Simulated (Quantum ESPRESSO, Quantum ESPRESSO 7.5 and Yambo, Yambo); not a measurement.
## Quasiparticle gap of MoS2 (2H monolayer) in Yambo

How does a plane-wave GW calculation on MoS2 (2H monolayer) run from the first input to the gap?

Calculated with Quantum ESPRESSO 7.5 and Yambo 5.3.0; PBE and many-body steps on it, plane waves.

**What was measured.**

- Gap 1.7 eV: STS gap over single and lateral double sulfur vacancies; scanning tunnelling spectroscopy; 4.3 K; monolayer on graphite (“Probing the Relationship between Defects and Enhanced Mobility in MoS2 Monolayers Grown by Mo Foil”, 2024, arxiv:2405.17373).

- Gap 2.5 eV: fundamental (single-particle) direct gap, lower bound from photocurrent onset; photocurrent spectroscopy; 77 K; monolayer (suspended monolayer device) (“Probing excitonic states in suspended two-dimensional semiconductors by photocurrent spectroscopy”, 2014, pmc:4198869).

- Gap 2.44 eV: quasiparticle gap onset from absorbance critical point analysis; optical absorbance, critical point analysis; 300 K; monolayer (exfoliated monolayer on SiO2/Si) on SiO2 (“Impact of intrinsic and extrinsic imperfections on the electronic and optical properties of MoS2”, 2019, arxiv:1905.01242).

- Gap 1.81 eV: optical gap, photoluminescence peak (A exciton at K); photoluminescence, 488 nm excitation; 300 K; monolayer (exfoliated monolayer region next to a heterostructure, in vacuum) (“Light matter interaction in transition metal dichalcogenides and their heterostructures”, 2016, arxiv:1611.05255).

- Gap 1.86 eV: optical gap, neutral A exciton from PL fit; photoluminescence, 488 nm excitation, Lorentzian fit; 300 K; monolayer (exfoliated monolayer, alone and on PbI2 flakes) (“Band Structure Engineering of Interfacial Semiconductors Based on Atomically Thin Lead Iodide Crystals”, 2018, arxiv:1810.08927).

This is a selection; 32 further reports are not listed.

**1. The starting structure**

The cell holds 3 atoms: 1 Mo and 2 S. Its edges and angles: a = 3.185 Å, b = 3.185 Å, c = 16.000 Å, α = 90.0°, β = 90.0°, γ = 120.0°. Vacuum lies along c.

The structure was relaxed with PBE. The runs that relaxed it are not among those shown.

**2. Ground state**

This step: Quantum ESPRESSO 7.5; DFT, PBE, plane waves, norm-conserving pseudopotentials.

The ground-state density comes first.

pw.in

```
&control
  calculation = 'scf'
  prefix = 'x'
  outdir = 'o'
  pseudo_dir = 'pseudo'
/
&system
  ibrav = 0
  nat = 3
  ntyp = 2
  ecutwfc = 72.0
  nbnd = 18
  force_symmorphic = .true.
/
&electrons
  conv_thr = 1e-10
  electron_maxstep = 80
  mixing_beta = 0.5
/
ATOMIC_SPECIES
  Mo 95.95 Mo.upf
  S 32.06 S.upf
CELL_PARAMETERS angstrom
  3.1851871491 0.0000000002 0.0000000000
  -1.5925935747 2.7584529868 0.0000000000
  0.0000000000 0.0000000000 16.0000000000
ATOMIC_POSITIONS crystal
  Mo 0.3333333333 0.6666666667 0.5000000000
  S 0.6666666667 0.3333333333 0.5976878827
  S 0.6666666667 0.3333333333 0.4023121173
K_POINTS automatic
  12 12 1 0 0 0
```

Run with:

```sh
$ OMP_NUM_THREADS=1 mpirun -n 8 pw.x -nk 8 -in pw.in > pw.out
```

The program printed:

```text
Program PWSCF v.7.5 starts

     This program is part of the open-source Quantum ESPRESSO suite
     for quantum simulation of materials; please cite
         "P. Giannozzi et al., J. Phys.:Condens. Matter 21 395502 (2009);
         "P. Giannozzi et al., J. Phys.:Condens. Matter 29 465901 (2017);
         "P. Giannozzi et al., J. Chem. Phys. 152 154105 (2020);
     in publications or presentations arising from this work. More details at
     Message from routine setup:
     using ibrav=0 with symmetry is DISCOURAGED, use correct ibrav instead

     G-vector sticks info

     bravais-lattice index     =            0
     lattice parameter (alat)  =       6.0191  a.u.
     unit-cell volume          =     948.6743 (a.u.)^3
     number of atoms/cell      =            3
     number of atomic types    =            2
     number of electrons       =        26.00
     number of Kohn-Sham states=           18
     kinetic-energy cutoff     =      72.0000  Ry
     charge density cutoff     =     288.0000  Ry
     scf convergence threshold =      1.0E-10
     mixing beta               =       0.5000
     number of iterations used =            8  plain     mixing
     Exchange-correlation= PBE
                           (   1   4   3   4   0   0   0)

     celldm(1)=   6.019131  celldm(2)=   0.000000  celldm(3)=   0.000000
     celldm(4)=   0.000000  celldm(5)=   0.000000  celldm(6)=   0.000000

     crystal axes: (cart. coord. in units of alat)
               a(1) = (   1.000000   0.000000   0.000000 )
               a(2) = (  -0.500000   0.866025   0.000000 )
               a(3) = (   0.000000   0.000000   5.023253 )

     reciprocal axes: (cart. coord. in units 2 pi/alat)
               b(1) = (  1.000000  0.577350 -0.000000 )
               b(2) = ( -0.000000  1.154701  0.000000 )
               b(3) = (  0.000000 -0.000000  0.199074 )
     Pseudo is Norm-conserving + core correction, Zval = 14.0
     Generated using ONCVPSP code by D. R. Hamann
     Using radial grid of 1640 points,  6 beta functions with:
     Pseudo is Norm-conserving + core correction, Zval =  6.0
     Generated using ONCVPSP code by D. R. Hamann
     Using radial grid of 1146 points,  6 beta functions with:
     Mo               14.00    95.95000     Mo( 1.00)
     S                 6.00    32.06000     S ( 1.00)

     12 Sym. Ops. (no inversion) found

   Cartesian axes

     site n.     atom                  positions (alat units)
         1        Mo     tau(   1) = (  -0.0000000   0.5773503   2.5116264  )
         2        S      tau(   2) = (   0.5000000   0.2886751   3.0023373  )
         3        S      tau(   3) = (   0.5000000   0.2886751   2.0209154  )

     number of k points=    19
                       cart. coord. in units 2pi/alat
        k(    1) = (   0.0000000   0.0000000   0.0000000), wk =   0.0138889
        k(    2) = (  -0.0000000   0.0962250   0.0000000), wk =   0.0833333
        k(    3) = (  -0.0000000   0.1924501   0.0000000), wk =   0.0833333
        k(    4) = (  -0.0000000   0.2886751   0.0000000), wk =   0.0833333
        k(    5) = (  -0.0000000   0.3849002   0.0000000), wk =   0.0833333
        k(    6) = (  -0.0000000   0.4811252   0.0000000), wk =   0.0833333
        k(    7) = (   0.0000000  -0.5773503   0.0000000), wk =   0.0416667
        k(    8) = (   0.0833333   0.1443376   0.0000000), wk =   0.0833333
        k(    9) = (   0.0833333   0.2405626   0.0000000), wk =   0.1666667
        k(   10) = (   0.0833333   0.3367877   0.0000000), wk =   0.1666667
     [... 7 further rows ...]
        k(   18) = (   0.2500000   0.5292377   0.0000000), wk =   0.1666667
        k(   19) = (   0.3333333   0.5773503   0.0000000), wk =   0.0277778

     Dense  grid:    78259 G-vectors     FFT dimensions: (  36,  36, 180)

     Initial potential from superposition of free atoms

     starting charge      25.9985, renormalised to      26.0000
     Starting wfcs are   18 randomized atomic wfcs

     per-process dynamical memory:    63.3 Mb

     Self-consistent Calculation

     iteration #  1     ecut=    72.00 Ry     beta= 0.50

     total energy              =    -184.69587109 Ry
     estimated scf accuracy    <       0.45780964 Ry

     iteration #  2     ecut=    72.00 Ry     beta= 0.50

     total energy              =    -184.63427781 Ry
     estimated scf accuracy    <       1.82619956 Ry

     iteration #  3     ecut=    72.00 Ry     beta= 0.50

     total energy              =    -184.89602974 Ry
     estimated scf accuracy    <       0.02980201 Ry

     iteration #  4     ecut=    72.00 Ry     beta= 0.50

     total energy              =    -184.89933184 Ry
     estimated scf accuracy    <       0.00150218 Ry

     iteration #  5     ecut=    72.00 Ry     beta= 0.50

     total energy              =    -184.89966110 Ry
     estimated scf accuracy    <       0.00010753 Ry

     iteration #  6     ecut=    72.00 Ry     beta= 0.50

     total energy              =    -184.89967228 Ry
     estimated scf accuracy    <       0.00000459 Ry

     iteration #  7     ecut=    72.00 Ry     beta= 0.50

     total energy              =    -184.89967387 Ry
     estimated scf accuracy    <       0.00000285 Ry

     iteration #  8     ecut=    72.00 Ry     beta= 0.50

     total energy              =    -184.89967438 Ry
     estimated scf accuracy    <       0.00000019 Ry

     iteration #  9     ecut=    72.00 Ry     beta= 0.50

     total energy              =    -184.89967440 Ry
     estimated scf accuracy    <       0.00000006 Ry

     iteration # 10     ecut=    72.00 Ry     beta= 0.50

     total energy              =    -184.89967440 Ry
     estimated scf accuracy    <          4.3E-09 Ry

     iteration # 11     ecut=    72.00 Ry     beta= 0.50

     total energy              =    -184.89967440 Ry
     estimated scf accuracy    <          6.3E-10 Ry

     iteration # 12     ecut=    72.00 Ry     beta= 0.50

     End of self-consistent calculation

          k = 0.0000 0.0000 0.0000 (  9735 PWs)   bands (ev):

   -60.6249 -34.7609 -34.5546 -34.5546 -13.8097 -12.5096  -5.3276  -2.3418
    -2.3418  -1.4985  -1.2395  -1.2395   0.2653   3.0177   3.0177   3.2627
     3.2627   5.6114

          k =-0.0000 0.0962 0.0000 (  9746 PWs)   bands (ev):

   -60.6225 -34.7560 -34.5799 -34.5604 -13.7079 -12.4677  -5.2111  -2.5693
    -2.2353  -1.9914  -1.4018  -0.9034   0.2130   2.8848   2.9881   3.1479
     3.1959   5.7914

          k =-0.0000 0.1925 0.0000 (  9742 PWs)   bands (ev):

   -60.6157 -34.7426 -34.6484 -34.5761 -13.4186 -12.3487  -4.9179  -3.0920
    -2.6360  -1.9382  -1.7845  -0.8120  -0.0215   2.5605   2.8317   2.8806
     3.6046   6.2089

          k =-0.0000 0.2887 0.0000 (  9784 PWs)   bands (ev):

     [... further k-points ...]

     highest occupied, lowest unoccupied level (ev):     0.2653    1.9227

!    total energy              =    -184.89967440 Ry
     estimated scf accuracy    <          1.5E-11 Ry

     The total energy is the sum of the following terms:
     one-electron contribution =    -790.89231626 Ry
     hartree contribution      =     396.98429340 Ry
     xc contribution           =     -33.33664107 Ry
     ewald contribution        =     242.34498952 Ry

     convergence has been achieved in  12 iterations

     XML data file, charge density, pseudopotentials, collected wavefunctions

=------------------------------------------------------------------------------=
   JOB DONE.
=------------------------------------------------------------------------------=
```

Elapsed: 13 s, on 8 MPI ranks of Arm Neoverse V2, shared host; peak memory 0.81 GiB.

Numbers from this step:

```
total energy               : -2515.6882 eV
gap                        : 1.657 eV
k of the valence top       : 0, 0, 0
k of the conduction bottom : 0.3333, 0.3333, 0
least direct gap           : 1.676 eV
```

The gap is indirect, with the least direct gap 0.018 eV higher.

**3. Bands along the symmetry lines**

The cheap functional maps the bands first; the places of the edges decide which points the dearer methods must see.

pw.in

```
&control
  calculation = 'bands'
  prefix = 'x'
  outdir = 'o'
  pseudo_dir = 'pseudo'
/
&system
  ibrav = 0
  nat = 3
  ntyp = 2
  ecutwfc = 72.0
  nbnd = 19
  force_symmorphic = .true.
/
&electrons
  conv_thr = 1e-9
  electron_maxstep = 80
  diago_full_acc = .true.
  diago_thr_init = 5e-6
/
ATOMIC_SPECIES
  Mo 95.95 Mo.upf
  S 32.06 S.upf
CELL_PARAMETERS angstrom
  3.1851871491 0.0000000002 0.0000000000
  -1.5925935747 2.7584529868 0.0000000000
  0.0000000000 0.0000000000 16.0000000000
ATOMIC_POSITIONS crystal
  Mo 0.3333333333 0.6666666667 0.5000000000
  S 0.6666666667 0.3333333333 0.5976878827
  S 0.6666666667 0.3333333333 0.4023121173
K_POINTS crystal
  25
  0.00000000 0.00000000 0.00000000 1
  0.06250000 0.00000000 0.00000000 1
  0.12500000 0.00000000 0.00000000 1
  0.18750000 0.00000000 0.00000000 1
  0.25000000 0.00000000 0.00000000 1
  0.31250000 0.00000000 0.00000000 1
  0.37500000 0.00000000 0.00000000 1
  0.43750000 0.00000000 0.00000000 1
  0.50000000 0.00000000 0.00000000 1
  0.47916667 0.04166667 0.00000000 1
  0.45833333 0.08333333 0.00000000 1
  0.43750000 0.12500000 0.00000000 1
  0.41666666 0.16666666 0.00000000 1
  0.39583333 0.20833333 0.00000000 1
  0.37500000 0.25000000 0.00000000 1
  0.35416666 0.29166666 0.00000000 1
  0.33333333 0.33333333 0.00000000 1
  0.29166666 0.29166666 0.00000000 1
  0.25000000 0.25000000 0.00000000 1
  0.20833333 0.20833333 0.00000000 1
  0.16666666 0.16666666 0.00000000 1
  0.12500000 0.12500000 0.00000000 1
  0.08333333 0.08333333 0.00000000 1
  0.04166667 0.04166667 0.00000000 1
  0.00000000 0.00000000 0.00000000 1
```

The program printed:

```text
[banner, memory and clock lines left out]
Program PWSCF v.7.5 starts

     Atomic positions and unit cell read from directory:
     o/x.save/

     Message from routine setup:
     using ibrav=0 with symmetry is DISCOURAGED, use correct ibrav instead

     G-vector sticks info

     bravais-lattice index     =            0
     lattice parameter (alat)  =       6.0191  a.u.
     unit-cell volume          =     948.6743 (a.u.)^3
     number of atoms/cell      =            3
     number of atomic types    =            2
     number of electrons       =        26.00
     number of Kohn-Sham states=           19
     kinetic-energy cutoff     =      72.0000  Ry
     charge density cutoff     =     288.0000  Ry
     Exchange-correlation= PBE
                           (   1   4   3   4   0   0   0)

     celldm(1)=   6.019131  celldm(2)=   0.000000  celldm(3)=   0.000000
     celldm(4)=   0.000000  celldm(5)=   0.000000  celldm(6)=   0.000000

     crystal axes: (cart. coord. in units of alat)
               a(1) = (   1.000000   0.000000   0.000000 )
               a(2) = (  -0.500000   0.866025   0.000000 )
               a(3) = (   0.000000   0.000000   5.023253 )

     reciprocal axes: (cart. coord. in units 2 pi/alat)
               b(1) = (  1.000000  0.577350 -0.000000 )
               b(2) = ( -0.000000  1.154701  0.000000 )
               b(3) = (  0.000000 -0.000000  0.199074 )
     Pseudo is Norm-conserving + core correction, Zval = 14.0
     Generated using ONCVPSP code by D. R. Hamann
     Using radial grid of 1640 points,  6 beta functions with:
     Pseudo is Norm-conserving + core correction, Zval =  6.0
     Generated using ONCVPSP code by D. R. Hamann
     Using radial grid of 1146 points,  6 beta functions with:
     Mo               14.00    95.95000     Mo( 1.00)
     S                 6.00    32.06000     S ( 1.00)

     12 Sym. Ops. (no inversion) found

   Cartesian axes

     site n.     atom                  positions (alat units)
         1        Mo     tau(   1) = (  -0.0000000   0.5773503   2.5116264  )
         2        S      tau(   2) = (   0.5000000   0.2886751   3.0023373  )
         3        S      tau(   3) = (   0.5000000   0.2886751   2.0209154  )

     number of k points=    25
                       cart. coord. in units 2pi/alat
        k(    1) = (   0.0000000   0.0000000   0.0000000), wk =   0.0800000
        k(    2) = (   0.0625000   0.0360844   0.0000000), wk =   0.0800000
        k(    3) = (   0.1250000   0.0721688   0.0000000), wk =   0.0800000
[...]
[... 13 further rows ...]
        k(   24) = (   0.0416667   0.0721688   0.0000000), wk =   0.0800000
        k(   25) = (   0.0000000   0.0000000   0.0000000), wk =   0.0800000

     Dense  grid:    78259 G-vectors     FFT dimensions: (  36,  36, 180)

     The potential is recalculated from file :
     o/x.save/charge-density

     Starting wfcs are   18 randomized atomic wfcs +    1 random wfcs

     Band Structure Calculation

     End of band structure calculation

          k = 0.0000 0.0000 0.0000 (  9735 PWs)   bands (ev):

   -60.6250 -34.7610 -34.5547 -34.5547 -13.8097 -12.5097  -5.3277  -2.3418
    -2.3418  -1.4985  -1.2395  -1.2395   0.2653   3.0177   3.0177   3.2627
     3.2627   5.6114   6.0381

          k = 0.0625 0.0361 0.0000 (  9744 PWs)   bands (ev):

   -60.6236 -34.7582 -34.5691 -34.5580 -13.7522 -12.4859  -5.2611  -2.4737
[...]
3.1963   5.7183   6.1137

          k = 0.1250 0.0722 0.0000 (  9746 PWs)   bands (ev):

[...]
3.3858   5.9766   6.3355

[...]
k = 0.0417 0.0722 0.0000 (  9735 PWs)   bands (ev):

[...]
3.1734   5.7506   6.1387

          k = 0.0000 0.0000 0.0000 (  9735 PWs)   bands (ev):

   -60.6250 -34.7610 -34.5547 -34.5547 -13.8097 -12.5097  -5.3277  -2.3418
    -2.3418  -1.4985  -1.2395  -1.2395   0.2653   3.0177   3.0177   3.2627
     3.2627   5.6114   6.0381

     XML data file, pseudopotentials, collected wavefunctions
```

Run time: 6 s. Hardware: 8 MPI ranks; peak memory 0.7 GiB; 46 s of CPU time.

Numbers from this step:

| Item | Value |
| --- | --- |
| gap | 1.657 eV |
| k of the valence top | 0, 0, 0 |
| k of the conduction bottom | 0.3333, 0.3333, 0 |
| least direct gap | 1.676 eV |

The gap is 1.657 eV, as in the run before at this level.

Electronic bands along the path, in eV, zero at the top of the highest filled band:

```
  point  band 10  band 11  band 12  band 13  band 14  band 15  band 16  band 17
      Γ    -1.76    -1.50    -1.50     0.00     2.75     2.75     3.00     3.00
halfway    -2.48    -1.79    -1.32    -0.72     2.17     2.35     2.89     3.76
      M    -3.16    -1.86    -0.98    -0.63     2.23     2.74     3.86     4.29
halfway    -3.12    -2.35    -1.88    -0.32     2.12     3.02     3.49     4.37
      K    -3.55    -2.86    -2.15    -0.02     1.66     3.06     3.53     4.84
halfway    -3.17    -1.97    -1.04    -0.78     1.93     2.47     2.66     4.15
      Γ    -1.76    -1.50    -1.50     0.00     2.75     2.75     3.00     3.00
```

(Part 1 of 3 ends here.)

[Paths, hosts, dates, memory and timing lines, banners, echoed tables and standing remarks are left out of the program output.]

[Logs are printed without paths, hosts, clocks, repeated set-up lines and the standing remarks that a program may print on its own settings, such as how far it seeks lower states.]

[Runs of the session that timed out or met a known fault of the program may be left out.]

[Hosts, paths, dates, database ids (printed as entryN), source tags and the programs' standing remarks are cut or masked in the printed files.]
